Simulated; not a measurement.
# ZnSe (F-43m): Li_Zn-H, q = 0, part 2 of 2

How does the lattice of ZnSe (F-43m) respond to Li_Zn-H at charge 0, and which states lie at the filling edge? The model is a cell of 64 host atoms with 1 Li put on a site of the host and 1 H added.

Plane-wave PAW DFT, r2SCAN; relaxation and single points of a defect supercell.

So far. Step 2 (Relaxing the atoms, r2SCAN): Neighbours of the added atoms: H65: Se8 1.46, Li57 2.30, Zn12 3.18 Å.

### Step 3. Single point

Level of this step: plane-wave PAW DFT, r2SCAN; single point of a neutral defect supercell on the structure relaxed with r2SCAN.

The relaxed structure is kept and the sampling changed to a 2×2×2 shifted mesh. This run also reports how far each state near the gap is spread.

The sampling is now a 2×2×2 shifted mesh.

Contents of q0.point/input.yaml:

```yaml
crystal:
  checkpoint: "../q0.relax_smeared.run"
  host: checkpoint
basis:
  ecutwfc: 500
  xc_grid: 2
hamiltonian:
  xc: r2scan
kpoints:
  mp_grid: { grid: [2, 2, 2], shift: [0.5, 0.5, 0.5] }
scf:
  occupations: { method: fermi_dirac, width: 0.01 }
  max_iter: 100
output:
  forces: true
  eigenvalues: true
  charged_corrections:
    epsilon: 7.35
    static_epsilon: 9.84
    defect_position: [0.5, 0.5, 0.5]
  eigenstates: { localisation: true }
  populations: true
  band_densities: [{ bands: [v1, v1] }, { bands: [c1, c1] }]
  write_density: true
  write_potential: true
  volumetric_format: npy
  elf: true
checkpoint:
  read: "../q0.relax_smeared.run"
  write: "../q0.point.run"
  compress: false
  write_wavefunctions: false
  write_every: 100000
```

On the command line:

```bash
> dft run input.yaml --threads 8 --pin off --max-ram 14131MiB --backend cpu --events-out ev --progress --plain --runs-dir out
```

Numbers of over 12 decimals in the logs are rounded to 6 here.

Output:

```text
[...]
crystal.checkpoint: the structure is that of <dir>, a `relax` run, at its step 11: its result, under r2scan at a charge of 0 e; 65 atoms read, 0 with a starting moment; crystal.structure_sha256 for this input is
[...]
Crystal: 65 atoms, lattice volume = 1454.462 Å³
Basis set: ecut = 500 eV, 37073 PW (Γ), exchange–correlation on 180×180×180 points (8 copies of the dense FFT grid, shifted against one another)
Bands: 533, of which v1, the nominal top of the filled ones, is band 444 counted from 1 (443 counted from 0)
Symmetry: 1 space group operations
[...]
k-points: 4 of 8 (time reversal used)
[...]
Stability of the state it starts from, as read at its close in the unpolarized treatment: not read negative (Ritz values of 1 − χ₀K, real part plus size of imaginary part, from 1.0 to 1.5, by its mixing steps under no symmetry)
[...]
SCF iter   8: F=-278671.192195 eV  HF=-278671.192195 eV  |F-HF|=8.24e-8  |Δ(HF+E_count)|=   1.96e-8  Δρ=2.31e-6  dr2=4.95e-8  dr2_τ=6.77e-10  ethr=1.13e-11  ⟨swp⟩=9.0  Hψ=15157  notcnv=0
SCF 1 converged in 8 iterations: F = -278671.192195 eV  dr2 = 4.95e-8
[...]
SCF converged after 8 iterations
Free energy (F): -278671.192195 eV
[...]
Internal energy: -278671.192195 eV  (E = F + TS)
E sigma→0 (E₀):  -278671.192195 eV
Fermi energy:    7.737244 eV
[...]
--- Forces (eV/Å), atoms counted from 1 ---
  atom   1  Zn     0.00031964    -0.00024551     0.00002055
  atom   2  Zn     0.00387304     0.00053401    -0.00121833
  [... 5 atoms left out ...]
  atom   8  Se    -0.02898000    -0.02858376     0.02546582
  [... 22 atoms left out ...]
  atom  31  Se     0.00477376    -0.01333512     0.01297565
  [... 10 atoms left out ...]
  atom  42  Zn    -0.00799070     0.00143106     0.00191818
  [... 3 atoms left out ...]
  atom  46  Se    -0.01361188    -0.01371574    -0.00507848
  [... 6 atoms left out ...]
  atom  53  Se    -0.01333720     0.00370667     0.01320874
  [... 3 atoms left out ...]
  atom  57  Li     0.00464981     0.00419030    -0.00279086
  atom  58  Zn     0.00528287     0.00074148     0.00045279
  atom  59  Zn    -0.00028640     0.00031036    -0.00539453
  atom  60  Zn     0.00035393     0.00482011     0.00001806
  [... 4 atoms left out ...]
  atom  65  H      0.05567664     0.05367311    -0.05540658
  max |Σ_I F_I| component: 9.81e-4 eV/Å
--- Band table (eV) ---
[...]
[... further k-points left out ...]
--- Löwdin populations: 65 sites ---
  site symbol       q [e]
     0     Zn     10.7283
     1     Zn     10.7281
  [... 5 atoms left out ...]
     7     Se     16.5920
  [... 22 atoms left out ...]
    30     Se     17.1087
  [... 10 atoms left out ...]
    41     Zn     10.7240
  [... 3 atoms left out ...]
    45     Se     17.1087
  [... 6 atoms left out ...]
    52     Se     17.1088
  [... 3 atoms left out ...]
    56     Li      2.3779
    57     Zn     10.7325
    58     Zn     10.7325
    59     Zn     10.7325
  [... 4 atoms left out ...]
    64      H      0.9061
  spilling = 0.006608 (of n_electrons = 888.000000)
--- Band densities, each state counted as filled ---
  window                                       electrons  max residual (eV)  cut levels
  bands: [v1, v1]                               2.000000             1.6e-9           1
  bands: [c1, c1]                               2.000000             1.1e-4           0
```

Wall time 5 min (8 threads of Arm Neoverse V1, shared host); peak memory 9.6 GiB.

Reading the cycles: dr2 is the Hartree energy of the density residual (eV), the measure of convergence; HF is the Harris–Foulkes estimate of the energy, which meets the free energy F at convergence.

Under r2SCAN at a 2×2×2 shifted mesh the largest force component on this structure is 0.06 eV/Å.

States next to the filling edge at the first k-point, on the run's own zero (eigenstates.tsv). The participation number counts the atoms that a state is spread over, of 65; bands count from 0.

```csv
spin,band,energy (eV),occupation,participation,largest share on,share
both,438,5.723,2.00,39.0,Se53,0.07
both,439,5.879,2.00,43.8,Se32,0.03
both,440,5.891,2.00,37.9,Se31,0.07
both,441,5.891,2.00,37.9,Se53,0.07
both,442,6.256,2.00,46.9,Se31,0.04
both,443,6.256,2.00,46.9,Se53,0.04
both,444,9.220,0.00,58.1,Zn12,0.03
both,445,9.566,0.00,56.0,Zn2,0.03
both,446,10.008,0.00,53.8,Li57,0.03
both,447,10.119,0.00,55.2,Zn12,0.03
both,448,10.120,0.00,55.2,Zn34,0.04
```

Under r2SCAN at the first k-point of a 2×2×2 shifted mesh, the highest filled state is spread over 47 of 65 atoms, and the lowest empty one, 2.96 eV above it, is spread over 58 of 65 atoms.

Löwdin populations of the atoms near the centre, and their excess over far atoms of the same element, which can also hold differences between inequivalent host sites (the log counts sites from 0):

```csv
atom,distance from the centre (Å),electrons,excess
Li57,0.99,2.378,-
H65,1.30,0.906,-
Se46,2.51,17.109,0.023
Se31,2.51,17.109,0.023
Se53,2.52,17.109,0.023
Se8,2.76,16.592,-0.494
Zn58,4.01,10.732,0.005
Zn59,4.01,10.732,0.005
```

Smooth density of the highest filled band in the ac plane at fractional y = 0.500, through the centre, with atoms of Zn within 0.45 Å of it.

Values in units of 1e-2 Å⁻³, 13 rows by 16 columns, each cell a mean:
```
0.4 0.1 0.1 0.0 0.0 0.0 0.0 0.2 0.4 0.1 0.1 0.0 0.0 0.0 0.0 0.2
0.0 0.1 0.1 0.1 0.0 0.1 0.1 0.0 0.0 0.1 0.1 0.1 0.0 0.1 0.1 0.0
0.0 0.0 0.1 0.3 0.4 0.1 0.1 0.0 0.0 0.0 0.1 0.2 0.4 0.1 0.1 0.0
0.0 0.0 0.0 0.4 0.9 0.1 0.0 0.0 0.0 0.0 0.0 0.5 0.8 0.0 0.0 0.0
0.0 0.1 0.1 0.0 0.0 0.1 0.2 0.1 0.1 0.2 0.1 0.0 0.0 0.1 0.1 0.0
0.1 0.1 0.1 0.0 0.0 0.1 0.1 0.1 0.1 0.2 0.1 0.0 0.0 0.0 0.1 0.1
0.8 0.0 0.0 0.0 0.0 0.0 0.0 0.0 0.0 0.1 0.0 0.0 0.0 0.0 0.0 0.5
0.0 0.1 0.1 0.0 0.0 0.0 0.0 0.0 0.1 0.1 0.1 0.0 0.0 0.1 0.0 0.0
0.0 0.0 0.1 0.1 0.0 0.0 0.0 0.0 0.0 0.1 0.1 0.1 0.0 0.1 0.1 0.0
0.0 0.0 0.0 0.4 0.4 0.0 0.0 0.0 0.0 0.0 0.0 0.5 1.1 0.0 0.0 0.0
0.0 0.0 0.0 0.1 0.1 0.1 0.1 0.0 0.0 0.0 0.0 0.1 0.2 0.1 0.1 0.0
0.0 0.1 0.1 0.0 0.0 0.1 0.1 0.1 0.0 0.1 0.1 0.0 0.0 0.1 0.1 0.1
0.7 0.0 0.0 0.0 0.0 0.0 0.0 0.3 0.6 0.0 0.0 0.0 0.0 0.0 0.0 0.4
```
Columns run along a (11.3 Å), rows up along c (11.3 Å). Atoms in or near the plane, at fractional coordinates: Zn at (0.00, 0.00), Zn at (0.24, 0.24), Zn at (0.00, 0.50), Zn at (0.25, 0.75), Zn at (0.50, 0.00), Zn at (0.75, 0.25), Zn at (0.75, 0.75).

Smooth density of the lowest empty band in the ac plane at fractional y = 0.500, through the centre, with atoms of Zn within 0.45 Å of it.

Ten even steps from '_' (-2.03 × 1e-3 Å⁻³) to '@' (4.65 × 1e-3 Å⁻³), each cell a mean:
```
--==++==--------------==++##%%++--##@@**++==------------==++++--
++++====----------------==++##%%%%%%**====----------------====++
====--------======--------==++++**++==--------========------====
----------==++****++==--------====--------====******++==--------
------====**##******++==----------------==++**##**####++==------
------==++##**--..==**++==------------==++**##::..++##**==------
------==++**##==--++**++==------------==++####==--**##++==------
==========++**####**++====------------====**######**++==--------
++======--====++++++====----------------====++++++====------====
%%##++==------======----------------------========--------==**##
%%@@%%**==----------------------------------------------==**%%%%
__**@@##++==------------------------------------------==++%%%%::
--##@@**====------------------------------------------==++##%%++
%%%%**====------------------==--------------------------==++##%%
++++==------==========----------------------========------====++
==--------==++**##**++==----------------====++++++++==--------==
--------==**%%@@%%@@%%**==------------====++****++**++==--------
------==++%%%%--::##@@**++==----------==++****--..==**++==------
------==++####----%%%%**==------------====**##==--++##++==------
--------==**####%%%%**==----------------==++**######**==--------
----------==++****++==------==========----====++++++==----------
++====------======--------==++######++====--========--------====
++++++==----------------==**%%%%%%@@%%**====--------------==++++
::==++====------------==++##%%--__++@@##++==------------==++++--
```
Columns run along a (11.3 Å), rows up along c (11.3 Å). Atoms in or near the plane, at fractional coordinates: Zn at (0.00, 0.00), Zn at (0.24, 0.24), Zn at (0.00, 0.50), Zn at (0.25, 0.75), Zn at (0.50, 0.00), Zn at (0.75, 0.25), Zn at (0.75, 0.75).

ELF in the ac plane at fractional y = 0.500, through the centre, with atoms of Zn within 0.45 Å of it. It is the smooth field of the valence electrons, not physical close to the nuclei.

Values, 13 rows by 16 columns, each cell a mean:
```
0.09 0.22 0.23 0.07 0.04 0.19 0.25 0.12 0.09 0.22 0.24 0.07 0.04 0.18 0.25 0.12
0.17 0.43 0.49 0.22 0.16 0.43 0.49 0.21 0.17 0.45 0.50 0.22 0.16 0.42 0.48 0.22
0.05 0.20 0.26 0.12 0.09 0.22 0.24 0.07 0.05 0.22 0.26 0.12 0.10 0.22 0.24 0.07
0.03 0.13 0.19 0.09 0.06 0.18 0.16 0.04 0.03 0.13 0.19 0.09 0.05 0.18 0.16 0.04
0.14 0.42 0.47 0.21 0.18 0.43 0.53 0.22 0.10 0.45 0.50 0.22 0.18 0.42 0.48 0.20
0.13 0.29 0.34 0.11 0.08 0.36 0.48 0.18 0.08 0.15 0.37 0.12 0.08 0.30 0.34 0.16
0.03 0.16 0.12 0.03 0.01 0.05 0.14 0.12 0.04 0.08 0.10 0.03 0.02 0.09 0.17 0.06
0.16 0.35 0.41 0.16 0.07 0.17 0.46 0.35 0.13 0.53 0.47 0.16 0.10 0.35 0.40 0.19
0.11 0.35 0.41 0.20 0.16 0.27 0.22 0.07 0.11 0.45 0.43 0.20 0.16 0.35 0.42 0.16
0.02 0.10 0.17 0.06 0.05 0.16 0.10 0.02 0.02 0.10 0.17 0.07 0.03 0.16 0.13 0.03
0.07 0.27 0.30 0.13 0.13 0.28 0.33 0.11 0.07 0.27 0.32 0.16 0.13 0.28 0.32 0.11
0.17 0.40 0.46 0.20 0.15 0.41 0.47 0.21 0.17 0.42 0.48 0.20 0.14 0.42 0.47 0.22
0.06 0.18 0.16 0.04 0.03 0.13 0.20 0.09 0.06 0.18 0.17 0.05 0.03 0.13 0.20 0.09
```
Columns run along a (11.3 Å), rows up along c (11.3 Å). Atoms in or near the plane, at fractional coordinates: Zn at (0.00, 0.00), Zn at (0.24, 0.24), Zn at (0.00, 0.50), Zn at (0.25, 0.75), Zn at (0.50, 0.00), Zn at (0.75, 0.25), Zn at (0.75, 0.75).

### Step 4. A variation

The first relaxation is repeated from another random start, with a change in its input.

Contents of q0.try0/input.yaml:

```yaml
crystal:
  lattice:
    - [11.33010997, 0.0, 0.0]
    - [0.0, 0.0, -11.33010997]
    - [0.0, 11.33010997, 0.0]
  atoms:
    - { symbol: Zn, position: [0.0, 0.0, 0.0] }
    - { symbol: Zn, position: [0.0, 0.25, 0.25] }
[... 5 atom lines left out ...]
    - { symbol: Se, position: [0.375, 0.375, 0.375] }
[... 10 atom lines left out ...]
    - { symbol: Zn, position: [0.25, 0.5, 0.25] }
[... 7 atom lines left out ...]
    - { symbol: Zn, position: [0.25, 0.5, 0.75] }
[... 3 atom lines left out ...]
    - { symbol: Se, position: [0.375, 0.625, 0.625] }
[... 10 atom lines left out ...]
    - { symbol: Zn, position: [0.5, 0.25, 0.75] }
[... 1 atom line left out ...]
    - { symbol: Zn, position: [0.75, 0.25, 0.5] }
[... 1 atom line left out ...]
    - { symbol: Se, position: [0.625, 0.375, 0.625] }
[... 3 atom lines left out ...]
    - { symbol: Zn, position: [0.5, 0.75, 0.25] }
    - { symbol: Zn, position: [0.75, 0.5, 0.25] }
[... 1 atom line left out ...]
    - { symbol: Se, position: [0.625, 0.625, 0.375] }
[... 3 atom lines left out ...]
    - { symbol: Li, position: [0.5, 0.5, 0.5] }
[... 7 atom lines left out ...]
    - { symbol: H, position: [0.450841, 0.450841, 0.450841] }
  host:
    repeats: [2, 2, 2]
    atoms:
      - { symbol: Zn, position: [0.0, 0.0, 0.0] }
      - { symbol: Zn, position: [0.0, 0.5, 0.5] }
      # ... 6 more atoms of the perfect host
basis:
  ecutwfc: 500
  xc_grid: 2
hamiltonian:
  xc: r2scan
kpoints:
  mp_grid: { grid: [1, 1, 1] }
scf:
  occupations: { method: fermi_dirac, width: 0.01 }
  max_iter: 100
output:
  forces: true
  charged_corrections:
    epsilon: 7.35
    static_epsilon: 9.84
    defect_position: [0.5, 0.5, 0.5]
relax:
  f_tol: 0.01
  max_steps: 40
  random_displacement: { amplitude: 0.05, seed: 10085 }
  constraints:
    - { sites: [0, 1, 2, 3, 4, 5, 6, 8, 9, 10, 11, 12, 13, 14, 15, 16, 17, 18, 19, 20, 21, 22, 23, 24, 25, 26, 27, 28, 29, 31, 32, 33, 34, 35, 36, 37, 38, 39, 40, 41, 42, 43, 44, 46, 47, 48, 49, 50, 51, 53, 54, 55, 57, 58, 59, 60, 61, 62, 63], fix: xyz }
```

Output:

```text
[...]
Crystal: 65 atoms, lattice volume = 1454.462 Å³
Basis set: ecut = 500 eV, 37073 PW (Γ), exchange–correlation on 180×180×180 points (8 copies of the dense FFT grid, shifted against one another)
Bands: 533, of which v1, the nominal top of the filled ones, is band 444 counted from 1 (443 counted from 0)
Symmetry: 1 space group operations
k-points: 1
[...]
SCF iter   1: F=—  HF=-278666.077108 eV  |F-HF|=—  |Δ(HF+E_count)|=         —  Δρ=1.46e-2  dr2=1.77e0  dr2_τ=2.20e-1  ethr=1.77e-3  ⟨swp⟩=5.0  Hψ=1957  notcnv=0  defer=51
[...]
SCF iter   3: F=—  HF=-278665.907999 eV  |F-HF|=—  |Δ(HF+E_count)|=   4.55e-2  Δρ=3.47e-3  dr2=1.30e-1  dr2_τ=5.61e-4  ethr=2.38e-5  ⟨swp⟩=3.0  Hψ=750  notcnv=0  defer=62
automatic band count: iteration 3 solves 514 bands in place of 533: the levels show a gap, and the empty bands left out lie too high to hold charge; the band table lists the bands solved (type scf.n_extra_bands for more)
SCF iter   4: F=—  HF=-278665.887320 eV  |F-HF|=—  |Δ(HF+E_count)|=   2.07e-2  Δρ=5.20e-4  dr2=4.61e-3  dr2_τ=1.17e-4  ethr=1.47e-5  ⟨swp⟩=4.0  Hψ=907  notcnv=0  defer=62
[...]
SCF iter   9: F=-278665.890260 eV  HF=-278665.890260 eV  |F-HF|=2.74e-9  |Δ(HF+E_count)|=   2.01e-6  Δρ=4.30e-6  dr2=4.87e-7  dr2_τ=1.67e-8  ethr=2.82e-10  ⟨swp⟩=5.0  Hψ=1790  notcnv=0
SCF 1 converged in 9 iterations: F = -278665.890260 eV  dr2 = 4.87e-7
[...]
[... 6 atoms left out ...]
  atom  19  Zn    -0.40200383    -0.40194433    -0.52804152
  [... 11 atoms left out ...]
  atom  31  Se    -0.00015225    -0.00033242     0.00032372
  [... 2 atoms left out ...]
  atom  34  Zn     0.52790925    -0.40182977     0.40187881
  [... 9 atoms left out ...]
  atom  44  Zn     0.02035745     0.11691844    -0.06890645
  [... 1 atom left out ...]
  atom  46  Se    -0.00041295    -0.00044903     0.00016663
  [... 6 atoms left out ...]
  atom  53  Se    -0.00034270    -0.00008479     0.00044823
  [... 3 atoms left out ...]
  atom  57  Li    -0.00049711    -0.00014850     0.00017982
[...]
atom  65  H     -0.00431899    -0.00448061     0.00426521
  max |Σ_I F_I| component: 3.55e-5 eV/Å
--- Band table (eV) ---
[...]
--- Relaxed structure (10 steps of the walk, 10 accepted, 0 SCFs on fresh bases) ---
  F+E_penalty+E_count = -278669.04171846 eV   max|allowed force component| = 7.438e-3 eV/Å
  atoms:
    - { symbol: Zn, position: [0.0, 0.0, 0.0] }
    - { symbol: Zn, position: [0.0, 0.250000, 0.250000] }
[...]
- { symbol: Se, position: [0.367794, 0.367797, 0.367798] }
[...]
- { symbol: Zn, position: [0.250000, 0.250000, 0.500000] }
[...]
- { symbol: Zn, position: [0.250000, 0.500000, 0.250000] }
[...]
- { symbol: Se, position: [0.370700, 0.627460, 0.627460] }
[...]
- { symbol: Zn, position: [0.500000, 0.250000, 0.250000] }
    [... 9 atoms left out ...]
    - { symbol: Zn, position: [0.750000, 0.250000, 0.500000] }
    [... 1 atom left out ...]
    - { symbol: Se, position: [0.627465, 0.370695, 0.627465] }
    [... 6 atoms left out ...]
    - { symbol: Se, position: [0.627467, 0.627467, 0.370692] }
    [... 3 atoms left out ...]
    - { symbol: Li, position: [0.557364, 0.557352, 0.557347] }
    [... 7 atoms left out ...]
    - { symbol: H, position: [0.442306, 0.442310, 0.442352] }
[key lines of the parts left out:]
SCF converged after 2 iterations
Free energy (F): -278669.041718 eV
Fermi energy:    7.387222 eV
```

Run time: 3.3 min. Hardware: 8 threads; peak memory 3.3 GiB.

The run converged with other settings, drawn as a test and not checked for convergence; the results below rest on the first set.

What was changed: neighbours alone relax (within 3.6 A).

Its energy stands 0.210 eV above that of the sound run.

From the caveats of place-levels on the r2SCAN run of this state at a 2×2×2 shifted mesh, each cut to its opening words:

- charge 0: its displacements don't fall off away from the defect: farther atoms stand 0.011 Å off the host's places

### Step 5. Summary of results

| Item | Value |
| --- | --- |
| charge | 0 |
| total moment | none, the run has no spin polarisation |
| energy gained in the first finished relaxation of this state as set up | 4.08 eV, from the start as set up |
| largest displacement from the places given at the start | 1.00 Å |
| atoms nearest to the centre | Li 0.99, H 1.30, Se 2.51, Se 2.51, Se 2.52, Se 2.76 Å |
| highest filled state at the first k-point | spread over 47 of 65 atoms |
| lowest empty state at the first k-point | 2.96 eV above it, spread over 58 of 65 atoms |

**Reading.** At charge 0 the cell relaxes by 4.08 eV from its start (a figure that depends in part on that start) in its first finished relaxation; after the last one (r2SCAN) atoms stand up to 1.00 Å from the places given at the start; at the first k-point the highest filled state is spread over 47 of 65 atoms and the lowest empty one lies 2.96 eV above it. place-levels (r2SCAN) holds charge 0 at 0 μB. The energy fell by 4.080 eV from the randomly displaced start; against the sites as typed, Li57 ends farthest off, by 1.00 Å, once the mean shift is taken out. What this leaves open: r2SCAN makes the gap too small and tends to spread out bound carriers.

[Logs are printed without paths, hosts, clocks, repeated set-up lines and the standing remarks that a program may print on its own settings, such as how far it seeks lower states.]

[Hosts, paths, dates, database ids (printed as entryN), source tags and the programs' standing remarks are cut or masked in the printed files.]

[A defect's name tells the site on which it was built; relaxed atoms can leave that site.]

[For some hosts the program warned that the k-mesh of the response run may be too coarse for force constants and the static dielectric constant; such warnings are not shown here.]
